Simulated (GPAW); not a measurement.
# Na K ELNES/XANES of Na on a Li site in LiC from DFT

What would an atomic-resolution core-loss or X-ray measurement see at and around this defect? System: Na on a Li site in LiC.

Main program and level: GPAW 26.7.0; X-ray absorption from dipole matrix elements to empty bands, plane-wave PAW LDA.

Most raw output is cut from this account.

### 1. The structure

The cell holds 24 atoms: 12 C, 1 Na and 11 Li. Its edges and angles: a = 6.575 Å, b = 6.575 Å, c = 7.271 Å, α = 93.7°, β = 86.3°, γ = 67.1°. It derives from LiC. Na on a Li site, neutral, in a 24-site supercell of LiC.

### 2. Relaxation

The cell was built by hand, so its atoms are relaxed first: near-edge features follow bond lengths closely.

The input, relax.py:

```python
import numpy as np
from ase import Atoms
from ase.parallel import parprint, paropen
from gpaw import GPAW, PW, FermiDirac, Mixer, MixerDif, setup_paths
from ase.optimize import BFGS

atoms = Atoms('C12NaLi11',
    cell=[[-5.478, 2.4156, 2.7172],
     [-5.478, -2.4156, -2.7172],
     [0, -4.8312, 5.4344]],
    scaled_positions=[[0.43655, 0.56345, 0.56345],
     [0.6014206, 0.7247728, 0.063593],
     [0.7698833, 0.8967833, 0.56345],
     [0.9390972, 0.0638239, 0.0646188],
     [0.1032167, 0.2301167, 0.56345],
     [0.2688459, 0.3927409, 0.0656399],
     [0.0641794, 0.9376427, 0.9362354],
     [0.2301167, 0.1032167, 0.43655],
     [0.3967833, 0.2698833, 0.93655],
     [0.56345, 0.43655, 0.43655],
     [0.7266747, 0.6075755, 0.9351614],
     [0.8967658, 0.7667201, 0.4360249],
     [0.9668157, 0.6989512, 0.1303239],
     [0.132, 0.868, 0.632],
     [0.2986667, 0.0346667, 0.132],
     [0.4653333, 0.2013333, 0.632],
     [0.632, 0.368, 0.132],
     [0.7986667, 0.5346667, 0.632],
     [0.3654262, 0.6304283, 0.86929],
     [0.5392082, 0.7971408, 0.3678081],
     [0.7014023, 0.9636789, 0.8718385],
     [0.8642422, 0.135464, 0.3684816],
     [0.0325379, 0.2971353, 0.8658426],
     [0.1995834, 0.4658996, 0.3704145]],
    pbc=True)
atoms.calc = GPAW(legacy_gpaw=True, mode=PW(450, force_complex_dtype=True), xc='LDA', setups={},
    kpts={'size': (3, 3, 2), 'gamma': True}, occupations=FermiDirac(0.08),
    charge=0, mixer=Mixer(0.1, 5, 50), maxiter=150,
    convergence={'density': 0.0001, 'eigenstates': 1e-6}, txt='relax.txt')
steps = []
opt = BFGS(atoms, logfile='-')
opt.attach(lambda: steps.append([atoms.get_potential_energy(), float(np.linalg.norm(atoms.get_forces(), axis=1).max())]))
done = opt.run(fmax=0.06, steps=35)
out = dict(done=bool(done), steps=steps, frac=atoms.get_scaled_positions().tolist())
import json
with paropen('out.json', 'w') as f:
    json.dump(out, f)
```

Launch:

```
OMP_NUM_THREADS=1 mpirun -n 4 gpaw python relax.py
```

Run time: 3.7 min. Hardware: 4 MPI ranks of Arm Neoverse V1, shared host; peak memory 0.3 GiB.

In 15 steps the energy fell by 521 meV (energies extrapolated to zero smearing) and the largest force to 0.037 eV/Å. Atom 12 (C; the text counts from 1, the script from 0) is among those that moved most, by 0.22 Å.

### 3. The field without a hole

A plain self-consistent run shows whether there is a gap, which decides the set-up of the core-hole run.

The input, scf.py:

```python
import numpy as np
from ase import Atoms
from ase.parallel import parprint, paropen
from gpaw import GPAW, PW, FermiDirac, Mixer, MixerDif, setup_paths
from gpaw.test import gen
setup_paths.insert(0, '.')
gen('Na', name='nch1s', xcname='LDA', corehole=(1, 0, 0), write_xml=True)
from gpaw.mpi import world
world.barrier()

atoms = Atoms('C12NaLi11',
    cell=[[-5.478, 2.4156, 2.7172],
     [-5.478, -2.4156, -2.7172],
     [0, -4.8312, 5.4344]],
    scaled_positions=[[0.4358749, 0.5646642, 0.5644764],
     [0.5871547, 0.7302418, 0.0588907],
     [0.7593402, 0.9072958, 0.5633475],
     [0.9354428, 0.0785679, 0.0593204],
     [0.1014347, 0.2298281, 0.564537],
     [0.2954089, 0.3702671, 0.0780852],
     [0.0624883, 0.9481863, 0.928771],
     [0.2307827, 0.0976039, 0.4362302],
     [0.39607, 0.2695967, 0.9263765],
     [0.5680136, 0.4359049, 0.435833],
     [0.7175991, 0.6029907, 0.9285305],
     [0.910384, 0.7557416, 0.4618682],
     [0.9637287, 0.7018084, 0.1308997],
     [0.1343706, 0.869293, 0.629854],
     [0.2946563, 0.0363237, 0.1322289],
     [0.4624147, 0.2040147, 0.6295106],
     [0.6289252, 0.3713697, 0.132331],
     [0.7967026, 0.5314718, 0.6295109],
     [0.36913, 0.6298519, 0.8634583],
     [0.5289513, 0.7967407, 0.3723232],
     [0.6982349, 0.9678294, 0.8650407],
     [0.8694173, 0.1374751, 0.372325],
     [0.0357839, 0.296438, 0.8635788],
     [0.2107169, 0.4549815, 0.3779518]],
    pbc=True)
atoms.calc = calc = GPAW(legacy_gpaw=True, mode=PW(450, force_complex_dtype=True), xc='LDA', setups={12: 'nch1s'},
    kpts={'size': (3, 3, 3), 'gamma': True}, occupations=FermiDirac(0.05),
    charge=0, mixer=Mixer(0.1, 5, 50), maxiter=150,
    convergence={'density': 0.0001, 'eigenstates': 1e-6}, txt='scf.txt')
energy = atoms.get_potential_energy() + calc.get_reference_energy()
ef = calc.get_fermi_level()
out = dict(energy=energy, fermi=ef, forces=atoms.get_forces().tolist())
parprint(f'all-electron energy {energy:.4f} eV, Fermi level {ef:.4f} eV')
ev = np.array([[calc.get_eigenvalues(k, s) for k in range(len(calc.get_ibz_k_points()))] for s in range(calc.get_number_of_spins())])
out['homo'], out['lumo'], out['counts'] = ev[ev < ef].max(), ev[ev > ef].min(), sorted(set((ev < ef).sum((0, 2)).tolist()))
out['filled'] = (ev[:, 0] < ef).sum(1).tolist()
import json
with paropen('out.json', 'w') as f:
    json.dump(out, f)
```

Launch:

```
OMP_NUM_THREADS=1 mpirun -n 4 gpaw python scf.py
```

The job ended after 37 s (4 MPI ranks; peak memory 0.34 GiB).

The mesh shows a gap of 3.45 eV. The excited electron is kept all the same, which keeps the cell neutral.

### 4. Reference energy of the cell

The photon energy needs a difference of total energies, so the cell and mesh of the coming hole run are first run without a hole.

scf.py: that of step 3 with these lines changed.

```diff
@@ -40,3 +40,3 @@
 atoms.calc = calc = GPAW(legacy_gpaw=True, mode=PW(450, force_complex_dtype=True), xc='LDA', setups={12: 'nch1s'},
-    kpts={'size': (3, 3, 3), 'gamma': True}, occupations=FermiDirac(0.05),
+    kpts={'size': (2, 2, 2), 'gamma': True}, occupations=FermiDirac(0.02),
     charge=0, mixer=Mixer(0.1, 5, 50), maxiter=150,
```

The job ended after 23 s (4 MPI ranks; peak memory 0.33 GiB).

Reference energy: -18962.491 eV with the cores included.

### 5. Spectrum with XCH, Na atom 13

The holes are 6.6 Å apart. In GPAW the data set carries the hole's charge, so charge=0 means a charged cell and charge=-1 a neutral one. The excited electron is kept in the cell, where it fills the lowest empty states and screens the hole. After the field has converged, empty bands are computed with the density fixed and the dipole matrix elements are summed.

The absorber has 2 C at 2.39 Å, 2 C at 2.49 Å, 2 C at 2.50 Å and 1 Li at 2.68 Å (7-fold; the defect atom itself).

The input, xas.py:

```python
import numpy as np
from ase import Atoms
from ase.parallel import parprint, paropen
from gpaw import GPAW, PW, FermiDirac, Mixer, MixerDif, setup_paths
from gpaw.test import gen
setup_paths.insert(0, '.')
gen('Na', name='fch1s', xcname='LDA', corehole=(1, 0, 1), write_xml=True)
from gpaw.mpi import world
world.barrier()

atoms = Atoms('C12NaLi11',
    cell=[[-5.478, 2.4156, 2.7172],
     [-5.478, -2.4156, -2.7172],
     [0, -4.8312, 5.4344]],
    scaled_positions=[[0.4358749, 0.5646642, 0.5644764],
     [0.5871547, 0.7302418, 0.0588907],
     [0.7593402, 0.9072958, 0.5633475],
     [0.9354428, 0.0785679, 0.0593204],
     [0.1014347, 0.2298281, 0.564537],
     [0.2954089, 0.3702671, 0.0780852],
     [0.0624883, 0.9481863, 0.928771],
     [0.2307827, 0.0976039, 0.4362302],
     [0.39607, 0.2695967, 0.9263765],
     [0.5680136, 0.4359049, 0.435833],
     [0.7175991, 0.6029907, 0.9285305],
     [0.910384, 0.7557416, 0.4618682],
     [0.9637287, 0.7018084, 0.1308997],
     [0.1343706, 0.869293, 0.629854],
     [0.2946563, 0.0363237, 0.1322289],
     [0.4624147, 0.2040147, 0.6295106],
     [0.6289252, 0.3713697, 0.132331],
     [0.7967026, 0.5314718, 0.6295109],
     [0.36913, 0.6298519, 0.8634583],
     [0.5289513, 0.7967407, 0.3723232],
     [0.6982349, 0.9678294, 0.8650407],
     [0.8694173, 0.1374751, 0.372325],
     [0.0357839, 0.296438, 0.8635788],
     [0.2107169, 0.4549815, 0.3779518]],
    pbc=True)
atoms.calc = calc = GPAW(legacy_gpaw=True, mode=PW(450, force_complex_dtype=True), xc='LDA', setups={12: 'fch1s'},
    kpts={'size': (2, 2, 2), 'gamma': True}, occupations=FermiDirac(0.04),
    charge=-1, mixer=Mixer(0.1, 5, 50), maxiter=150,
    convergence={'density': 0.0001, 'eigenstates': 1e-6}, txt='scf.txt')
energy = atoms.get_potential_energy() + calc.get_reference_energy()
ef = calc.get_fermi_level()
out = dict(energy=energy, fermi=ef, forces=atoms.get_forces().tolist())
parprint(f'all-electron energy {energy:.4f} eV, Fermi level {ef:.4f} eV')
ev = np.array([[calc.get_eigenvalues(k, s) for k in range(len(calc.get_ibz_k_points()))] for s in range(calc.get_number_of_spins())])
out['homo'], out['lumo'], out['counts'] = ev[ev < ef].max(), ev[ev > ef].min(), sorted(set((ev < ef).sum((0, 2)).tolist()))
out['filled'] = (ev[:, 0] < ef).sum(1).tolist()

from ase.units import Ha
from gpaw.xas import dipole_matrix_elements
nb = int(calc.get_number_of_electrons() / 2) + 135
top, nb = nb, nb + 8 + nb // 12
nscf = calc.fixed_density(kpts={'size': (3, 3, 2), 'gamma': True}, nbands=nb,
    convergence={'bands': top, 'eigenstates': 5e-3}, maxiter=60, txt='nscf.txt')
cell = atoms.cell.array
ops = [cell.T @ U.T @ np.linalg.inv(cell.T) for U in nscf.wfs.kd.symmetry.op_scc]
filled = [33]  # bands filled in the ground state, by spin
E = np.arange(-6, 28, 0.1)
fwhm = np.interp(E, [4, 25], [0.9, 3.5])
Y, X, zero, highest = 0, 0, 1e9, 1e9
for spin in range(nscf.get_number_of_spins()):
    wfs = nscf.wfs
    mine = wfs.bd.get_slice()  # this rank's bands
    A = dipole_matrix_elements(wfs.setups[12])
    eps = np.zeros((wfs.kd.nibzkpts, nb))
    d = np.zeros((3, A.shape[1], wfs.kd.nibzkpts, nb), complex)
    for kpt in wfs.kpt_u:
        if kpt.s == spin and 12 in kpt.P_ani:
            eps[kpt.k, mine] = kpt.eps_n * Ha
            d[:, :, kpt.k, mine] = (kpt.weight * wfs.nspins / 2) ** 0.5 * np.inner(A, kpt.P_ani[12])
    world.sum(eps)
    world.sum(d)
    T = np.einsum('amkn,bmkn->abkn', d, d.conj()).real
    T = sum(np.einsum('ai,ijkn,bj->abkn', R, T, R) for R in ops) / len(ops)
    empty = np.ones_like(eps, bool) & (np.arange(nb) >= filled[spin])
    zero, highest = min(zero, eps[empty].min()), min(highest, eps[:, top - 1].min())
    lines = [(eps, T, empty)] if spin == 0 else lines + [(eps, T, empty)]
for eps, T, empty in lines:
    f = np.einsum('aakn->akn', T).reshape(3, -1)
    x = eps.ravel() - zero
    w = np.interp(x, E, fwhm) / 2.35482
    g = np.exp(-0.5 * ((E[:, None] - x) / w) ** 2) / (w * (2 * np.pi) ** 0.5)
    Y = Y + (f * empty.ravel()) @ g.T
    X = X + (f * ~empty.ravel()) @ g.T
out.update(E=E.round(2).tolist(), xas=Y.tolist(), xes=X.tolist(), zero=zero, valid=highest - zero, nk=len(eps), nb=nb)
for i in range(0, len(E), 10):
    parprint(f'{E[i]:7.2f}', *(f'{v:10.3e}' for v in Y[:, i]))
import json
with paropen('out.json', 'w') as f:
    json.dump(out, f)
```

Launch:

```
OMP_NUM_THREADS=1 mpirun -n 4 gpaw python xas.py
```

Elapsed: 90 s, on 4 MPI ranks; peak memory 0.39 GiB.

The Na K spectrum, Na atom 13, excited-electron core hole (neutral cell) (energy from the bottom of the conduction band, which holds the excited electron; intensity scaled to a mean of 1 over the first 20 eV):

| E (eV) | isotropic | ε ∥ x | ε ∥ y | ε ∥ z |
| --- | --- | --- | --- | --- |
| -2.0 | 0.00 | 0.00 | 0.00 | 0.00 |
| -1.5 | 0.00 | 0.00 | 0.00 | 0.00 |
| -1.0 | 0.00 | 0.00 | 0.01 | 0.00 |
| -0.5 | 0.06 | 0.02 | 0.15 | 0.00 |
| 0.0 | 0.38 | 0.16 | 0.95 | 0.02 |
| 0.5 | 0.74 | 0.38 | 1.72 | 0.12 |
| 1.0 | 0.68 | 0.41 | 1.36 | 0.27 |
| 1.5 | 0.56 | 0.37 | 1.00 | 0.30 |
| 2.0 | 0.41 | 0.45 | 0.61 | 0.16 |
| 2.5 | 0.38 | 0.46 | 0.50 | 0.18 |
| 3.0 | 0.55 | 0.55 | 0.39 | 0.72 |
| 3.5 | 1.00 | 0.78 | 0.25 | 1.97 |
| 4.0 | 1.21 | 1.45 | 0.19 | 1.98 |
| 4.5 | 1.18 | 2.01 | 0.17 | 1.35 |
| 5.0 | 0.95 | 1.34 | 0.26 | 1.25 |
| 5.5 | 1.03 | 1.34 | 0.45 | 1.31 |
| 6.0 | 1.22 | 1.64 | 0.67 | 1.34 |
| 6.5 | 1.23 | 1.42 | 0.97 | 1.30 |
| 7.0 | 1.24 | 1.16 | 1.30 | 1.26 |
| 7.5 | 1.29 | 1.11 | 1.60 | 1.15 |
| 8.0 | 1.31 | 1.18 | 1.73 | 1.04 |
| 8.5 | 1.24 | 1.25 | 1.51 | 0.97 |
| 9.0 | 1.09 | 1.25 | 1.15 | 0.86 |
| 9.5 | 0.94 | 1.21 | 0.91 | 0.71 |
| 10.0 | 0.90 | 1.24 | 0.85 | 0.62 |
| 10.5 | 1.02 | 1.43 | 0.97 | 0.66 |
| 11.0 | 1.23 | 1.68 | 1.20 | 0.82 |
| 11.5 | 1.43 | 1.79 | 1.45 | 1.04 |
| 12.0 | 1.55 | 1.70 | 1.70 | 1.26 |
| 12.5 | 1.61 | 1.48 | 1.92 | 1.43 |
| 13.0 | 1.62 | 1.27 | 2.05 | 1.54 |
| 13.5 | 1.57 | 1.14 | 2.00 | 1.58 |
| 14.0 | 1.49 | 1.09 | 1.77 | 1.61 |
| 14.5 | 1.39 | 1.05 | 1.46 | 1.66 |
| 15.0 | 1.30 | 0.98 | 1.21 | 1.72 |
| 15.5 | 1.20 | 0.85 | 1.07 | 1.69 |
| 16.0 | 1.06 | 0.71 | 0.97 | 1.51 |
| 16.5 | 0.90 | 0.59 | 0.87 | 1.22 |
| 17.0 | 0.72 | 0.49 | 0.75 | 0.92 |
| 17.5 | 0.58 | 0.42 | 0.63 | 0.69 |
| 18.0 | 0.48 | 0.35 | 0.54 | 0.53 |
| 18.5 | 0.42 | 0.31 | 0.48 | 0.45 |
| 19.0 | 0.39 | 0.29 | 0.45 | 0.41 |
| 19.5 | 0.38 | 0.30 | 0.43 | 0.40 |
| 20.0 | 0.38 | 0.31 | 0.41 | 0.40 |
| 20.5 | 0.38 | 0.34 | 0.39 | 0.40 |
| 21.0 | 0.38 | 0.37 | 0.37 | 0.39 |
| 21.5 | 0.38 | 0.40 | 0.36 | 0.38 |
| 22.0 | 0.39 | 0.43 | 0.36 | 0.37 |
| 22.5 | 0.39 | 0.46 | 0.37 | 0.36 |
| 23.0 | 0.40 | 0.47 | 0.38 | 0.36 |
| 23.5 | 0.40 | 0.47 | 0.38 | 0.36 |
| 24.0 | 0.40 | 0.46 | 0.38 | 0.36 |
| 24.5 | 0.40 | 0.46 | 0.38 | 0.36 |
| 25.0 | 0.40 | 0.45 | 0.38 | 0.36 |

Main maxima below 24 eV (height): 0.6 eV (0.75), 4.2 eV (1.22), 7.9 eV (1.31) and 12.8 eV (1.62). A K edge sees empty p states on the absorber.

The total-energy difference is 1076.02 eV. One term is added: -11.92 eV, since the hole is spin-paired here and a spin-polarised one costs that much less in the free atom (computed apart). The photon energy is then 1064.10 eV. The tabulated edge of the element is 1070.8 eV. The functional leaves an error in such absolute values: in the free atom LDA prices this hole 5.9 eV below PBE (computed apart), and PBE is itself good to a few eV.

### 6. Reference energy of the cell

The absorbing element, whose data set is made anew, changes for the next run, so it gets a reference energy of its own.

scf.py: that of step 4 with these lines changed.

```diff
@@ -6,3 +6,3 @@
 setup_paths.insert(0, '.')
-gen('Na', name='nch1s', xcname='LDA', corehole=(1, 0, 0), write_xml=True)
+gen('C', name='nch1s', xcname='LDA', corehole=(1, 0, 0), write_xml=True)
 from gpaw.mpi import world
@@ -39,3 +39,3 @@
     pbc=True)
-atoms.calc = calc = GPAW(legacy_gpaw=True, mode=PW(450, force_complex_dtype=True), xc='LDA', setups={12: 'nch1s'},
+atoms.calc = calc = GPAW(legacy_gpaw=True, mode=PW(450, force_complex_dtype=True), xc='LDA', setups={5: 'nch1s'},
     kpts={'size': (2, 2, 2), 'gamma': True}, occupations=FermiDirac(0.02),
```

Launch:

```
OMP_NUM_THREADS=1 mpirun -n 4 gpaw python scf.py
```

Run time: 24 s. Hardware: 4 MPI ranks; peak memory 0.33 GiB; 94 s of CPU time.

Reference energy: -18962.491 eV with the cores included.

### 7. Spectrum with XCH, C atom 6

The holes are 6.6 Å apart. The excited electron is kept in the cell, where it fills the lowest empty states and screens the hole. After the field has converged, empty bands are computed with the density fixed and the dipole matrix elements are summed.

The absorber has 1 C at 1.25 Å, 3 Li at 2.20 to 2.26 Å, 1 Na at 2.40 Å and 2 Li at 2.54 Å (7-fold; 2.4 Å from the defect atom).

xas.py: that of step 5 with these lines changed.

```diff
@@ -6,3 +6,3 @@
 setup_paths.insert(0, '.')
-gen('Na', name='fch1s', xcname='LDA', corehole=(1, 0, 1), write_xml=True)
+gen('C', name='fch1s', xcname='LDA', corehole=(1, 0, 1), write_xml=True)
 from gpaw.mpi import world
@@ -39,3 +39,3 @@
     pbc=True)
-atoms.calc = calc = GPAW(legacy_gpaw=True, mode=PW(450, force_complex_dtype=True), xc='LDA', setups={12: 'fch1s'},
+atoms.calc = calc = GPAW(legacy_gpaw=True, mode=PW(450, force_complex_dtype=True), xc='LDA', setups={5: 'fch1s'},
     kpts={'size': (2, 2, 2), 'gamma': True}, occupations=FermiDirac(0.04),
@@ -66,3 +66,3 @@
     mine = wfs.bd.get_slice()  # this rank's bands
-    A = dipole_matrix_elements(wfs.setups[12])
+    A = dipole_matrix_elements(wfs.setups[5])
     eps = np.zeros((wfs.kd.nibzkpts, nb))
@@ -70,5 +70,5 @@
     for kpt in wfs.kpt_u:
-        if kpt.s == spin and 12 in kpt.P_ani:
+        if kpt.s == spin and 5 in kpt.P_ani:
             eps[kpt.k, mine] = kpt.eps_n * Ha
-            d[:, :, kpt.k, mine] = (kpt.weight * wfs.nspins / 2) ** 0.5 * np.inner(A, kpt.P_ani[12])
+            d[:, :, kpt.k, mine] = (kpt.weight * wfs.nspins / 2) ** 0.5 * np.inner(A, kpt.P_ani[5])
     world.sum(eps)
```

Launch:

```
OMP_NUM_THREADS=1 mpirun -n 4 gpaw python xas.py
```

Run time: 89 s. Hardware: 4 MPI ranks; peak memory 0.4 GiB.

The C K spectrum, C atom 6, excited-electron core hole (neutral cell) (energy from the bottom of the conduction band, which holds the excited electron; intensity scaled to a mean of 1 over the first 20 eV):

| E (eV) | isotropic | ε ∥ x | ε ∥ y | ε ∥ z |
| --- | --- | --- | --- | --- |
| -2.0 | 0.00 | 0.00 | 0.00 | 0.00 |
| -1.0 | 0.04 | 0.06 | 0.00 | 0.05 |
| 0.0 | 3.86 | 5.18 | 0.44 | 5.97 |
| 1.0 | 1.92 | 2.23 | 0.19 | 3.33 |
| 2.0 | 1.01 | 1.93 | 0.15 | 0.96 |
| 3.0 | 0.78 | 1.53 | 0.13 | 0.69 |
| 4.0 | 0.67 | 0.89 | 0.33 | 0.77 |
| 5.0 | 0.60 | 0.89 | 0.55 | 0.36 |
| 6.0 | 0.66 | 0.83 | 0.57 | 0.56 |
| 7.0 | 0.85 | 0.94 | 0.52 | 1.09 |
| 8.0 | 1.17 | 1.65 | 0.88 | 0.99 |
| 9.0 | 1.14 | 1.47 | 0.90 | 1.07 |
| 10.0 | 0.86 | 0.79 | 0.56 | 1.23 |
| 11.0 | 0.81 | 0.79 | 0.38 | 1.25 |
| 12.0 | 0.73 | 0.79 | 0.41 | 0.98 |
| 13.0 | 0.57 | 0.50 | 0.57 | 0.64 |
| 14.0 | 0.58 | 0.32 | 0.90 | 0.52 |
| 15.0 | 0.68 | 0.34 | 1.20 | 0.51 |
| 16.0 | 0.87 | 0.45 | 1.60 | 0.55 |
| 17.0 | 1.04 | 0.57 | 1.95 | 0.60 |
| 18.0 | 1.07 | 0.60 | 1.93 | 0.67 |
| 19.0 | 1.00 | 0.57 | 1.68 | 0.74 |
| 20.0 | 0.91 | 0.56 | 1.45 | 0.72 |
| 21.0 | 0.83 | 0.59 | 1.28 | 0.62 |
| 22.0 | 0.77 | 0.64 | 1.13 | 0.53 |
| 23.0 | 0.74 | 0.69 | 1.00 | 0.52 |
| 24.0 | 0.71 | 0.71 | 0.86 | 0.54 |
| 25.0 | 0.67 | 0.68 | 0.76 | 0.55 |

Main maxima below 24 eV (height): 0.3 eV (4.88), 8.4 eV (1.23) and 17.7 eV (1.08). 

The total-energy difference is 286.76 eV. One term is added: -6.67 eV, since the hole is spin-paired here and a spin-polarised one costs that much less in the free atom (computed apart). The photon energy is then 280.09 eV. The functional leaves an error in such absolute values: in the free atom LDA prices this hole 2.9 eV below PBE (computed apart), and PBE is itself good to a few eV.

(Continued in part 2 of 2.)

[Logs are printed without paths, hosts, clocks, repeated set-up lines and the standing remarks that a program may print on its own settings, such as how far it seeks lower states.]

[Hosts, paths, dates, database ids (printed as entryN), source tags and the programs' standing remarks are cut or masked in the printed files.]

[Lists of maxima count a maximum above −3 eV only where it reaches 4 % of the highest in the window and stands out from its surroundings by 2 % of it (1.5 % where it reaches 55 %); shoulders and weaker maxima are passed over, and of the rest the first, up to two pre-edge ones and the few strongest are named.]
